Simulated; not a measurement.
**GdTe: which magnetic order is lowest**

Wanted: the moments of GdTe and the energy of each order that was tried.

Method: LDA with U = 6 eV on Gd f; plane-wave spin-polarised DFT, collinear, default PAW files, self-consistent single point.

This is a report of a sequence of runs, with most program output left out.

In doubt: warnings of the run leave room for a lower electronic state (step 4), so energies may not be the lowest and differences between runs may mislead; couplings from runs with rigid moments are approximate, which bears on exchange couplings and what follows from them.

### Step 1. Starting point

The structure is cubic, space group Fm-3m (No. 225). The conventional cell has a = 6.226 Å, b = 6.226 Å, c = 6.226 Å, α = 90.00°, β = 90.00°, γ = 90.00°. Gd has 6 Te at 3.11 Å nearest. Nearest to Te lie 6 Gd at 3.11 Å. Farther neighbours and most contacts between anions are not listed.

### Step 2. Start 1: ferro +

A self-consistent run from these starting moments shows which magnetic state they lead to.

All moments start parallel, the simplest order.

input.yaml

```yaml
crystal:
  lattice:
    - [0.0, 3.1129287316, 3.1129287316]
    - [3.1129287316, 0.0, 3.1129287316]
    - [3.1129287316, 3.1129287316, 0.0]
  atoms:
    - { symbol: Gd, position: [0.0, 0.0, 0.0], spin: 7.0 }
    - { symbol: Te, position: [0.5, 0.5, 0.5] }
magnetization:
  spin_polarized: true
kpoints:
  mp_grid: { grid: [8, 8, 8] }
hamiltonian:
  xc: lda
  hubbard: { sites: [{ species: Gd, l: f, u_eff: 6.0 }] }
scf:
  occupations: { method: fermi_dirac, width: 0.1 }
checkpoint:
  write: ground.run
  compress: false
  write_wavefunctions: false
  write_every: 100000
```

Started as:

```
dft run input.yaml --threads 2 --pin off --max-ram 5120MiB --backend cpu --events-out ev --progress --plain --runs-dir out
```

Wall time 4.2 s (2 threads of Arm Neoverse V2, shared host); peak memory 0.44 GiB; 7.8 s of CPU time.

Site moment by atom:

| atom | site moment (μB) |
| --- | --- |
| Gd1 | 7.14 |
| Te2 | -0.03 |

The run ends ferromagnetic, with moments up to 7.14 μB.

### Step 3. Start 2: antiferro q=(0,0,1/2) +−

Wavevectors q are in fractions of the reciprocal vectors of the first cell as typed.

Opposed moments come next; the k mesh has the same density, so that energies compare.

This order needs a doubled cell of 4 atoms.

input.yaml, the sections that differ from step 2:

```yaml
crystal:
  lattice:
    - [0.0, 3.1129287316, 3.1129287316]
    - [3.1129287316, 0.0, 3.1129287316]
    - [6.2258574632, 6.2258574632, 0.0]
  atoms:
    - { symbol: Gd, position: [0.0, 0.0, 0.0], spin: 7.0 }
    - { symbol: Gd, position: [0.0, 0.0, 0.5], spin: -7.0 }
    - { symbol: Te, position: [0.5, 0.5, 0.25] }
    - { symbol: Te, position: [0.5, 0.5, 0.75] }
kpoints:
  mp_grid: { grid: [8, 8, 4] }
# magnetization, hamiltonian, scf, checkpoint: as in step 2
```

Wall time 9.2 s (2 threads); peak memory 0.68 GiB.

Site moment by atom:

| atom | site moment (μB) |
| --- | --- |
| Gd1 | 7.18 |
| Gd2 | -7.18 |
| Te3 | 0.00 |
| Te4 | 0.00 |

The run ends antiferromagnetic, with moments up to 7.18 μB, 9.87 meV an atom below the first run in free energy.

### Step 4. Order 3, typed as antiferro q=(0,1/2,1/2) +−

The cell is doubled to 4 atoms to hold this order.

This run holds the same structure in another cell (b 4.402 → 8.805 Å, c 8.805 → 7.625 Å, α 60.0 → 30.0°, β 60.0 → 54.7°).

input.yaml, the sections that differ from step 3:

```yaml
crystal:
  lattice:
    - [0.0, 3.1129287316, 3.1129287316]
    - [6.2258574632, 0.0, 6.2258574632]
    - [6.2258574632, 3.1129287316, 3.1129287316]
  atoms:
    - { symbol: Gd, position: [0.0, 0.0, 0.0], spin: 7.0 }
    - { symbol: Gd, position: [0.0, 0.5, 0.0], spin: -7.0 }
    - { symbol: Te, position: [0.5, 0.0, 0.5] }
    - { symbol: Te, position: [0.5, 0.5, 0.5] }
kpoints:
  mp_grid: { grid: [8, 4, 8] }
# magnetization, hamiltonian, scf, checkpoint: as in step 3
```

It took 10 s on 2 threads; peak memory 0.74 GiB; 20 s of CPU time.

Site moment by atom:

| atom | site moment (μB) |
| --- | --- |
| Gd1 | 7.13 |
| Gd2 | -7.13 |
| Te3 | 0.01 |
| Te4 | -0.01 |

The run ends antiferromagnetic, with moments up to 7.13 μB, 0.491 meV an atom above the first run in free energy.

### Step 5. Ranking

Lowest of the starts tried; no proof of the ground state. Ranking, by row:

| typed order | final state | order kept | energy over the lowest (meV an atom) | energy (meV a magnetic atom) | largest moment (μB) | net moment (μB a cell) | atoms |
| --- | --- | --- | --- | --- | --- | --- | --- |
| antiferro q=(0,0,1/2) +- | antiferromagnetic | yes | 0 | 0 | 7.184 | 0 | 4 |
| ferro + | ferromagnetic | yes | 9.868 | 19.74 | 7.141 | 7.279 | 2 |
| antiferro q=(0,1/2,1/2) +- | antiferromagnetic | yes | 10.36 | 20.72 | 7.129 | 0 | 4 |

### Step 6. Do the couplings give these energies?

Couplings from a run on the lowest state (rigid moments), the nearest shells, then any above a tenth of the largest J:

| pair | distance (Å) | mean J (meV) | range within the shell (meV) |
| --- | --- | --- | --- |
| Gd–Gd | 4.40 | -0.486 | 0.097 |
| Gd–Gd | 6.23 | -1.79 | 0 |
| Gd–Gd | 7.63 | 0.196 | 0.038 |
| Gd–Gd | 8.80 | 0.0152 | 0.063 |
| Gd–Gd | 9.84 | 0.154 | 0.0083 |

With E = −Σ J e·e over ordered pairs, summed pair by pair out to 10.78 Å, the orders cost (meV a magnetic atom):

| typed order | self-consistent | from the couplings |
| --- | --- | --- |
| antiferro q=(0,0,1/2) +- | 0.0 | 0.0 |
| ferro + | 19.7 | 19.2 |
| antiferro q=(0,1/2,1/2) +- | 20.7 | 22.6 |

### Step 7. Summary of results

| Property | Result |
| --- | --- |
| lowest state found | antiferromagnetic (typed antiferro q=(0,0,1/2) +−) |
| largest site moment in that state | 7.18 μB |
| net moment a cell in that state | 0 μB |
| next state | ferromagnetic, 19.7 meV a magnetic atom higher |

Of the runs that finished, the antiferromagnetic state from the start «antiferro q=(0,0,1/2) +−» lies lowest, with moments up to 7.18 μB, 20 meV a magnetic atom below the next, a ferromagnetic state. The moments on Gd change by no more than 1 % between the orders, so they keep their size. The couplings rank the orders as the self-consistent runs do; the largest miss is 1.86 meV, on an order at 20.7 meV.

Caveats: Only free energies at a smearing of 0.1 eV are compared; with states at the Fermi level the differences shift at zero width. Only 3 distinct end states were reached, which is no proof of the ground state: further patterns and wavevectors are not in the ranking. The cell is a computed entry of a database, at its computed volume; whether it is the phase that this substance takes at low temperature was not checked, so the results belong to this structure alone. The 4f shell is half filled, so it carries no orbital moment to first order.

[Logs and program files are shortened in this print: banners, set-up blocks, solver, clock and traceback lines can be left out without a mark of their own.]

[Logs are printed without paths, hosts, clocks, repeated set-up lines and the standing remarks that a program may print on its own settings, such as how far it seeks lower states.]

[Hosts, paths, dates, database ids (printed as entryN), source tags and the programs' standing remarks are cut or masked in the printed files.]

[Where a cell is said to come from a database of computed structures, the database is the Materials Project.]
